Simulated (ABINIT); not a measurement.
# Quasiparticle gap of MgO (P6_3/mmc) in ABINIT, part 2 of 3

Aim: the G0W0 gap of MgO (P6_3/mmc) on LDA, step by step.

ABINIT 10.8.3; LDA and many-body steps on it, plane waves. Known limits of the many-body steps: not at the basis limit; coarse k mesh.

So far. Step 2 (Ground state): The gap is direct, at Γ.

### 3. Bands along the symmetry lines

Level of this step: DFT, LDA, plane waves, norm-conserving pseudopotentials (ABINIT).

The cheap functional maps the bands first; the places of the edges decide which points the dearer methods must see.

run.abi

```
acell 3*1.0 Angstrom
rprim 
  3.486377862706 0.000000000024 0.000000000000
  -1.743188931373 3.019291796283 0.000000000000
  0.000000000000 0.000000000000 4.178041220000
ntypat 2
znucl 12 8
natom 4
typat 1 1 2 2
xred 
  0.666666666667 0.333333333333 0.750000000000
  0.333333333333 0.666666666667 0.250000000000
  0.666666666667 0.333333333333 0.250000000000
  0.333333333333 0.666666666667 0.750000000000
pp_dirpath "pseudos"
pseudos "Mg.upf, O.upf"
ecut 38
iscf -2
irdden 1
kptopt 0
nkpt 75
kpt 
  0.00000000 0.00000000 0.00000000
  0.06250000 0.00000000 0.00000000
  0.12500000 0.00000000 0.00000000
  0.18750000 0.00000000 0.00000000
  0.25000000 0.00000000 0.00000000
  0.31250000 0.00000000 0.00000000
  0.37500000 0.00000000 0.00000000
  0.43750000 0.00000000 0.00000000
  0.50000000 0.00000000 0.00000000
  0.47916667 0.04166667 0.00000000
  0.45833333 0.08333333 0.00000000
  0.43750000 0.12500000 0.00000000
  0.41666666 0.16666666 0.00000000
  0.39583333 0.20833333 0.00000000
  0.37500000 0.25000000 0.00000000
  0.35416666 0.29166666 0.00000000
  0.33333333 0.33333333 0.00000000
  0.29166666 0.29166666 0.00000000
  0.25000000 0.25000000 0.00000000
  0.20833333 0.20833333 0.00000000
  0.16666666 0.16666666 0.00000000
  0.12500000 0.12500000 0.00000000
  0.08333333 0.08333333 0.00000000
  0.04166667 0.04166667 0.00000000
  0.00000000 0.00000000 0.00000000
  0.00000000 0.00000000 0.06250000
  0.00000000 0.00000000 0.12500000
  0.00000000 0.00000000 0.18750000
  0.00000000 0.00000000 0.25000000
  0.00000000 0.00000000 0.31250000
  0.00000000 0.00000000 0.37500000
  0.00000000 0.00000000 0.43750000
  0.00000000 0.00000000 0.50000000
  0.06250000 0.00000000 0.50000000
  0.12500000 0.00000000 0.50000000
  0.18750000 0.00000000 0.50000000
  0.25000000 0.00000000 0.50000000
  0.31250000 0.00000000 0.50000000
  0.37500000 0.00000000 0.50000000
  0.43750000 0.00000000 0.50000000
  0.50000000 0.00000000 0.50000000
  0.47916667 0.04166667 0.50000000
  0.45833333 0.08333333 0.50000000
  0.43750000 0.12500000 0.50000000
  0.41666666 0.16666666 0.50000000
  0.39583333 0.20833333 0.50000000
  0.37500000 0.25000000 0.50000000
  0.35416666 0.29166666 0.50000000
  0.33333333 0.33333333 0.50000000
  0.29166666 0.29166666 0.50000000
  0.25000000 0.25000000 0.50000000
  0.20833333 0.20833333 0.50000000
  0.16666666 0.16666666 0.50000000
  0.12500000 0.12500000 0.50000000
  0.08333333 0.08333333 0.50000000
  0.04166667 0.04166667 0.50000000
  0.00000000 0.00000000 0.50000000
  0.50000000 0.00000000 0.50000000
  0.50000000 0.00000000 0.43750000
  0.50000000 0.00000000 0.37500000
  0.50000000 0.00000000 0.31250000
  0.50000000 0.00000000 0.25000000
  0.50000000 0.00000000 0.18750000
  0.50000000 0.00000000 0.12500000
  0.50000000 0.00000000 0.06250000
  0.50000000 -0.00000000 0.00000000
  0.33333333 0.33333333 0.50000000
  0.33333333 0.33333333 0.43750000
  0.33333333 0.33333333 0.37500000
  0.33333333 0.33333333 0.31250000
  0.33333333 0.33333333 0.25000000
  0.33333333 0.33333333 0.18750000
  0.33333333 0.33333333 0.12500000
  0.33333333 0.33333333 0.06250000
  0.33333333 0.33333333 0.00000000
istwfk *1
nband 27
nbdbuf 6
tolwfr 1e-07
nstep 50
prtwf 0
prtvol 0
indata_prefix "in"
outdata_prefix "out"
tmpdata_prefix "tmp"
```

Launch:

```bash
$ OMP_NUM_THREADS=1 mpirun -n 4 abinit run.abi > log
```

Numbers of over 12 decimals in the logs are rounded to 6 here.

The log of the run:

```text
.Version 10.8.3 of ABINIT. v10.8.2 released Aug 2026.

 Symmetries : space group P6_3/m m c (#194); Bravais hP (primitive hexag.)
[... echo of the input left out ...]
== DATASET  1 ==================================================================
-   mpi_nproc: 4, omp_nthreads: 1 (-1 if OMP is not activated)

--- !DatasetInfo
iteration_state: {dtset: 1, }
dimensions: {natom: 4, nkpt: 75, mband: 27, nsppol: 1, nspinor: 1, nspden: 1, mpw: 3346, }
cutoff_energies: {ecut:  38.0, pawecutdg:  -1.0, }
electrons: {nelect:   3.20000000E+01, charge:   0.00000000E+00, occopt:   1.00000000E+00, tsmear:   1.00000000E-02, }

 Real(R)+Recip(G) space primitive vectors, cartesian coordinates (Bohr,Bohr^-1):
 R(1)=  6.5882993  0.0000000  0.0000000  G(1)=  0.1517842  0.0876327  0.0000000
 R(2)= -3.2941497  5.7056346  0.0000000  G(2)=  0.0000000  0.1752653  0.0000000
 R(3)=  0.0000000  0.0000000  7.8953536  G(3)=  0.0000000  0.0000000  0.1266568
 Unit cell volume ucvol=  2.9678973E+02 bohr^3
 Angles (23,13,12)=  9.00000000E+01  9.00000000E+01  1.20000000E+02 degrees

 getcut: wavevector=  0.0000  0.0000  0.0000  ngfft=  40  40  45
         ecut(hartree)=     38.000   => boxcut(ratio)=   2.00828

--- Pseudopotential description ------------------------------------------------
- Mg Generated using ONCVPSP code by D. R. Hamann
- 12.00000  10.00000  180309                  znucl, zion, pspdat
12 -1012 1 -1 1510                            pspcod,pspxc,lmax,lloc,mmax
     nproj     2     2     0
  pspatm : epsatm=    9.23542517
         --- l  ekb(1:nproj) -->
             0    2.239033   -0.828749
             1   -6.545315   -2.523783
 pspatm: atomic psp has been read  and splines computed

- O Generated using ONCVPSP code by D. R. Hamann
-  8.00000   6.00000  201201                  znucl, zion, pspdat
12 -1012 2 -1 926                             pspcod,pspxc,lmax,lloc,mmax
     nproj     2     2     1
  pspatm : epsatm=    6.27558587
         --- l  ekb(1:nproj) -->
             0    6.026028    0.816167
[...]
2   -1.033686
 pspatm: atomic psp has been read  and splines computed

--------------------------------------------------------------------------------

================================================================================
 prteigrs : about to open file out_EIG
 Non-SCF case, kpt    1 (  0.00000  0.00000  0.00000), residuals and eigenvalues=
  2.87E-08  2.84E-08  6.09E-08  5.86E-08  1.15E-08  4.36E-08  7.19E-08  6.93E-08
  2.42E-08  1.14E-08  1.88E-08  6.06E-08  4.70E-08  4.77E-08  7.73E-08  4.59E-08
  2.96E-08  6.63E-08  6.75E-08  5.69E-08  7.75E-09  1.84E-07  1.44E-06  2.10E-08
[...]
-2.5197E+00 -2.5192E+00 -1.3246E+00 -1.3239E+00 -1.3239E+00 -1.3228E+00
 -1.3228E+00 -1.3217E+00 -5.0254E-01 -4.4847E-01 -2.7259E-02  4.3499E-02
  4.3499E-02  7.8007E-02  7.8007E-02  1.0731E-01  2.3102E-01  4.4784E-01
[...]
Non-SCF case, kpt    3 (  0.12500  0.00000  0.00000), residuals and eigenvalues=
[...]
Non-SCF case, kpt   74 (  0.33333  0.33333  0.06250), residuals and eigenvalues=
[...]
Non-SCF case, kpt   75 (  0.33333  0.33333  0.00000), residuals and eigenvalues=
[...]
2.6307E-02  4.0203E-02  4.0203E-02  7.4633E-02  3.7030E-01  4.3417E-01
  4.9881E-01  4.9881E-01  5.9862E-01  6.2130E-01  6.2130E-01  6.8053E-01
[...]
--- !ResultsGS
iteration_state: {dtset: 1, }
comment   : Summary of ground state results
lattice_vectors:
- [  6.5882993,   0.0000000,   0.0000000, ]
- [ -3.2941497,   5.7056346,   0.0000000, ]
- [  0.0000000,   0.0000000,   7.8953536, ]
lattice_lengths: [   6.58830,    6.58830,    7.89535, ]
lattice_angles: [ 90.000,  90.000, 120.000, ] # degrees, (23, 13, 12)
lattice_volume:   2.9678973E+02
convergence: {deltae:  0.000E+00, res2:  0.000E+00, residm:  9.987E-08, diffor:  0.000E+00, }
etotal    :  -1.51822494E+02
entropy   :   0.00000000E+00
fermie    :   1.07305311E-01
cartesian_stress_tensor: null
pressure_GPa: null
xred      :
- [  6.6667E-01,   3.3333E-01,   7.5000E-01, Mg]
- [  3.3333E-01,   6.6667E-01,   2.5000E-01, Mg]
- [  6.6667E-01,   3.3333E-01,   2.5000E-01,  O]
- [  3.3333E-01,   6.6667E-01,   7.5000E-01,  O]
cartesian_forces: null
force_length_stats: {min: null, max: null, mean: null, }

 Integrated electronic density in atomic spheres:
 ------------------------------------------------
 Atom  Sphere_radius  Integrated_density
[...]
================================================================================

 ----iterations are completed or convergence reached----

 Mean square residual over all n,k,spin=   40.908E-09; max=  99.873E-09
 reduced coordinates (array xred) for    4 atoms
[...]
cartesian coordinates (angstrom) at end:
    1      1.743189     1.006431     3.133531
    2     -1.333e-11     2.012861     1.044510
    3      1.743189     1.006431     1.044510
    4     -1.333e-11     2.012861     3.133531
 length scales=  1.889726125908  1.889726125908  1.889726125908 bohr
              =  1.000000000000  1.000000000000  1.000000000000 angstroms
 prteigrs : about to open file out_EIG
 Eigenvalues (hartree) for nkpt=  75  k points:
 kpt#   1, nband= 27, wtk=  1.00000, kpt=  0.0000  0.0000  0.0000 (reduced coord)
[...]
kpt#   2, nband= 27, wtk=  1.00000, kpt=  0.0625  0.0000  0.0000 (reduced coord)
[...]
kpt#   3, nband= 27, wtk=  1.00000, kpt=  0.1250  0.0000  0.0000 (reduced coord)
[...]
kpt#  74, nband= 27, wtk=  1.00000, kpt=  0.3333  0.3333  0.0625 (reduced coord)
[...]
0.68519    0.83152    0.95441
 kpt#  75, nband= 27, wtk=  1.00000, kpt=  0.3333  0.3333  0.0000 (reduced coord)
[...]
-0.46504   -0.46504   -0.02734    0.02631    0.02631    0.04020    0.04020    0.07463
   0.37030    0.43417    0.49881    0.49881    0.59862    0.62130    0.62130    0.68053
   0.68053    0.83236    0.95298

== END DATASET(S) ==============================================================
================================================================================

 -outvars: echo values of variables after computation  --------
            nband          27
             nkpt          75
          spgroup         194
 [... the other variables as echoed above ...]

 Calculation completed.
```

Wall time 19 s (4 MPI ranks of Arm Neoverse V2, shared host); peak memory 0.35 GiB.

This step gave:

```
gap                        : 3.366 eV
k of the valence top       : 0, 0, 0
k of the conduction bottom : 0, 0, 0
least direct gap           : 3.366 eV
```

The gap is 3.366 eV, as in the run before at this level.

Electronic bands along the path, in eV, zero at the top of the highest filled band:

| point | band 13 | band 14 | band 15 | band 16 | band 17 | band 18 | band 19 | band 20 |
| --- | --- | --- | --- | --- | --- | --- | --- | --- |
| Γ | -1.74 | -0.80 | -0.80 | 0.00 | 3.37 | 9.27 | 12.07 | 12.31 |
| halfway | -2.09 | -1.62 | -0.61 | -0.48 | 5.31 | 9.96 | 10.91 | 10.93 |
| M | -2.35 | -1.98 | -1.31 | -0.52 | 6.85 | 8.95 | 9.73 | 11.87 |
| halfway | -2.24 | -2.00 | -1.43 | -0.72 | 7.01 | 9.27 | 9.49 | 11.63 |
| K | -2.20 | -1.83 | -1.83 | -0.89 | 7.16 | 8.89 | 10.65 | 10.65 |
| halfway | -2.38 | -1.54 | -0.69 | -0.63 | 5.74 | 9.96 | 10.49 | 11.04 |
| Γ | -1.74 | -0.80 | -0.80 | 0.00 | 3.37 | 9.27 | 12.07 | 12.31 |
| halfway | -1.61 | -0.99 | -0.94 | -0.94 | 4.44 | 8.29 | 12.19 | 12.19 |
| A | -1.29 | -1.29 | -1.29 | -1.29 | 6.36 | 6.36 | 12.67 | 12.67 |
| halfway | -1.42 | -1.42 | -0.93 | -0.93 | 6.84 | 6.84 | 12.00 | 12.00 |
| L | -1.54 | -1.54 | -0.82 | -0.82 | 7.18 | 7.18 | 11.78 | 11.78 |
| halfway | -2.08 | -2.08 | -0.52 | -0.52 | 7.56 | 7.56 | 11.31 | 11.31 |
| H | -2.50 | -2.50 | -0.37 | -0.37 | 8.01 | 8.01 | 10.72 | 10.72 |
| halfway | -1.65 | -1.65 | -0.76 | -0.76 | 7.01 | 7.01 | 11.85 | 11.85 |
| A | -1.29 | -1.29 | -1.29 | -1.29 | 6.36 | 6.36 | 12.67 | 12.67 |
| jump to L | -1.54 | -1.54 | -0.82 | -0.82 | 7.18 | 7.18 | 11.78 | 11.78 |
| halfway | -2.13 | -1.73 | -0.85 | -0.62 | 6.97 | 7.79 | 10.68 | 12.42 |
| M | -2.35 | -1.98 | -1.31 | -0.52 | 6.85 | 8.95 | 9.73 | 11.87 |
| jump to H | -2.50 | -2.50 | -0.37 | -0.37 | 8.01 | 8.01 | 10.72 | 10.72 |
| halfway | -3.17 | -1.43 | -0.85 | -0.85 | 7.39 | 8.65 | 10.71 | 10.71 |
| K | -2.20 | -1.83 | -1.83 | -0.89 | 7.16 | 8.89 | 10.65 | 10.65 |

The electronic bands as a text plot (rows in eV, shown from -8.0 to 9.4 only):

```
    9.0 |     +++++++++      ++                            +  +++
    8.3 |                      +             +           ++ ++
    7.6 |                       +         +++ ++++     ++   ++++
    6.8 |      ++++++++          +  ++++++        +++  +++++    +
    6.1 |    ++        +         +++                 ++
    5.4 |   +           +
    4.7 |  +             +     ++
    3.9 | +               +++ +
    3.2 |+                   +
    2.5 |
    1.8 |
    1.0 |
    0.3 |*
   -0.4 | *********    ********           *********    *******
   -1.1 |***  ********** *****************         ****** **  ***
   -1.8 |*************************     *****    ***    ***** *  *
   -2.6 |  ** ****** *****       ****       ****    ***  ****  **
   -3.3 |*********** ************    **      *   ***   **  ******
   -4.0 |           *                  ****** ***      ****
   -4.7 |
   -5.5 |
   -6.2 |
   -6.9 |
   -7.6 |
         Γ      M   K        Γ    A      L   H       A|L  M|H   K
```

### 4. Empty states on the mesh, 3×3×4 mesh, 175 bands

The sums over transitions need many empty states on a uniform mesh; this step solves for them.

run.abi

```
acell 3*1.0 Angstrom
rprim 
  3.486377862706 0.000000000024 0.000000000000
  -1.743188931373 3.019291796283 0.000000000000
  0.000000000000 0.000000000000 4.178041220000
ntypat 2
znucl 12 8
natom 4
typat 1 1 2 2
xred 
  0.666666666667 0.333333333333 0.750000000000
  0.333333333333 0.666666666667 0.250000000000
  0.666666666667 0.333333333333 0.250000000000
  0.333333333333 0.666666666667 0.750000000000
pp_dirpath "pseudos"
pseudos "Mg.upf, O.upf"
ecut 38
ngkpt 3 3 4
nshiftk 1
shiftk 0 0 0
kptopt 1
chksymbreak 0
irdden 1
istwfk *1
nband 175
prtvol 0
optdriver 6
gwr_task "HDIAGO"
paral_kgb 0
occopt 1
indata_prefix "in"
outdata_prefix "out"
tmpdata_prefix "tmp"
```

The log of the run:

```text
[banner, memory and clock lines left out]
.Version 10.8.3 of ABINIT. v10.8.2 released Aug 2026.

 Symmetries : space group P6_3/m m c (#194); Bravais hP (primitive hexag.)
[... echo of the input left out ...]
== DATASET  1 ==================================================================
-   mpi_nproc: 4, omp_nthreads: 1 (-1 if OMP is not activated)

--- !DatasetInfo
iteration_state: {dtset: 1, }
dimensions: {natom: 4, nkpt: 9, mband: 175, nsppol: 1, nspinor: 1, nspden: 1, mpw: 3333, }
cutoff_energies: {ecut:  38.0, pawecutdg:  -1.0, }
electrons: {nelect:   3.20000000E+01, charge:   0.00000000E+00, occopt:   1.00000000E+00, tsmear:   1.00000000E-02, }

.Using double precision arithmetic; gwpc =  8

- Reading GS density from: in_DEN

--- Pseudopotential description ------------------------------------------------
- Mg Generated using ONCVPSP code by D. R. Hamann
- 12.00000  10.00000  180309                  znucl, zion, pspdat
12 -1012 1 -1 1510                            pspcod,pspxc,lmax,lloc,mmax
     nproj     2     2     0
  pspatm : epsatm=    9.23542517
         --- l  ekb(1:nproj) -->
             0    2.239033   -0.828749
             1   -6.545315   -2.523783
 pspatm: atomic psp has been read  and splines computed

- O Generated using ONCVPSP code by D. R. Hamann
-  8.00000   6.00000  201201                  znucl, zion, pspdat
12 -1012 2 -1 926                             pspcod,pspxc,lmax,lloc,mmax
     nproj     2     2     1
  pspatm : epsatm=    6.27558587
         --- l  ekb(1:nproj) -->
             0    6.026028    0.816167
             1   -4.798959   -1.172522
             2   -1.033686
 pspatm: atomic psp has been read  and splines computed

   9.92704707E+02                                ecore*ucvol(ha*bohr**3)

 Total charge density [el/Bohr^3]
)     Maximum=    3.3719E+00  at reduced coord.    0.7000    0.3750    0.7111
)     Minimum=    3.3875E-03  at reduced coord.    0.0000    0.0000    0.0000
   Integrated=    3.2000E+01

 === KS gaps after direct diagonalization ===
 Direct band gap semiconductor
 Fundamental gap:     3.366 (eV)
   VBM:     2.920 (eV) at k: [ 0.0000E+00,  0.0000E+00,  0.0000E+00]
   CBM:     6.286 (eV) at k: [ 0.0000E+00,  0.0000E+00,  0.0000E+00]
 Direct gap:         3.366 (eV) at k: [ 0.0000E+00,  0.0000E+00,  0.0000E+00]

== END DATASET(S) ==============================================================

 -outvars: echo values of variables after computation  --------
           etotal      0.0000000000E+00
            nband         175
             nkpt           9
          spgroup         194
 [... the other variables as echoed above ...]

 Calculation completed.
```

Elapsed: 82 s, on 4 MPI ranks; peak memory 2.6 GiB; 5.5 min of CPU time.

Numbers from this step:

| Property | Result |
| --- | --- |
| gap | 3.366 eV |
| k of the valence top | 0, 0, 0 |
| k of the conduction bottom | 0, 0, 0 |
| least direct gap | 3.366 eV |
| k points computed | 9 |
| lowest point of the top converged band, above the valence top | 120.3147 eV |

On this mesh the gap is 3.366 eV.

### 5. Screening, 3×3×4 mesh, 167 bands, screening to 179.6 eV

The RPA dielectric matrix is built and inverted for each q.

This step: RPA screening on LDA, plane waves, norm-conserving pseudopotentials.

run.abi, as its differences from that of step 4:

```diff
@@ -22,10 +22,11 @@
 chksymbreak 0
-irdden 1
 istwfk *1
-nband 175
-prtvol 0
-optdriver 6
-gwr_task "HDIAGO"
-paral_kgb 0
 occopt 1
+irdwfk 1
+optdriver 3
+nband 167
+ecuteps 6.6
+inclvkb 2
+awtr 1
+symchi 1
 indata_prefix "in"
```

The log of the run:

```text
.Version 10.8.3 of ABINIT. v10.8.2 released Aug 2026.

 Symmetries : space group P6_3/m m c (#194); Bravais hP (primitive hexag.)
[... echo of the input left out ...]
== DATASET  1 ==================================================================
-   mpi_nproc: 4, omp_nthreads: 1 (-1 if OMP is not activated)

--- !DatasetInfo
iteration_state: {dtset: 1, }
dimensions: {natom: 4, nkpt: 9, mband: 167, nsppol: 1, nspinor: 1, nspden: 1, mpw: 3333, }
cutoff_energies: {ecut:  38.0, pawecutdg:  -1.0, }
electrons: {nelect:   3.20000000E+01, charge:   0.00000000E+00, occopt:   1.00000000E+00, tsmear:   1.00000000E-02, }

 SCREENING: Calculation of the susceptibility and dielectric matrices

 Based on a program developped by R.W. Godby, V. Olevano, G. Onida, and L. Reining.
 Incorporated in ABINIT by V. Olevano, G.-M. Rignanese, and M. Torrent.
.Using double precision arithmetic ; gwpc =  8

[... cell and pseudopotentials left out ...]
--------------------------------------------------------------------------------

 ==== K-mesh for the wavefunctions ====
 Number of points in the irreducible wedge :     9
[... list of points left out ...]
 Together with 24 symmetry operations and time-reversal symmetry
 yields    36 points in the full Brillouin Zone.

 ==== Q-mesh for the screening function ====
 Number of points in the irreducible wedge :     9
[... list of points left out ...]
 Together with 24 symmetry operations and time-reversal symmetry
 yields    36 points in the full Brillouin Zone.

 setmesh: FFT mesh size selected  =    24x   24x   32
          total number of points  =        18432

 vcoul_init : cutoff-mode = AUXILIARY_FUNCTION
 q-points for optical limit:   1
     1)      0.000010    0.000020    0.000030

- screening: taking advantage of time-reversal symmetry
- Maximum band index for partially occupied states nbvw = 16
- Remaining bands to be divided among processors   nbcw = 151
- Number of bands treated by each node ~37

 Number of electrons calculated from density =   32.0000; Expected =   32.0000
 average of density, n =  0.107820
 r_s =    1.3034
 omega_plasma =   31.6742 [eV]

 calculating chi0 at frequencies [eV] :
  1    0.000000E+00    0.000000E+00
  2    0.000000E+00    3.167424E+01

--------------------------------------------------------------------------------
  q-point number  1        q = ( 0.000000, 0.000000, 0.000000) [r.l.u.]
--------------------------------------------------------------------------------
[... chi0 elements left out ...]
 For q-point:  0.000010 0.000020 0.000030
  dielectric constant =   2.9986
  dielectric constant without local fields =   3.2379

  Average fulfillment of the sum rule on Im[epsilon] for q-point    1 :     68.83  [%]
[... wings left out ...]
  q-point number  2        q = ( 0.333333, 0.000000, 0.000000) [r.l.u.]
--------------------------------------------------------------------------------
[... chi0 elements left out ...]
  Average fulfillment of the sum rule on Im[epsilon] for q-point    2 :     74.44  [%]

 [... 7 further q-points ...]
```

It took 37 s on 4 MPI ranks; peak memory 0.98 GiB; 2.5 min of CPU time.

This step gave:

| Item | Value |
| --- | --- |
| ε∞ with local fields, on this mesh, along the program's q direction | 2.999 |
| the same without local fields | 3.238 |
| plasma frequency | 31.67 eV |
| plane waves in the screening matrix | 225 |

Local fields lower ε∞ by 7 %. On a Γ-centred mesh this coarse the value itself is usually too large, while a short band sum pulls it down.

(Part 2 of 3 ends here.)

[Paths, hosts, dates, memory and timing lines, banners, echoed tables and standing remarks are left out of the program output.]

[Logs are printed without paths, hosts, clocks, repeated set-up lines and the standing remarks that a program may print on its own settings, such as how far it seeks lower states.]

[Runs of the session that timed out or met a known fault of the program may be left out.]

[Hosts, paths, dates, database ids (printed as entryN), source tags and the programs' standing remarks are cut or masked in the printed files.]

[G0W0 gaps are taken among the corrected bands and points alone; a level outside them can change the order at an edge.]

[Where the unnamed code stands beside ABINIT at settings called matched, ABINIT's density can come from a denser mesh and the files from another edition; pairs whose starting gaps differed by over 0.03 eV were left out, so agreement reads better than it is.]
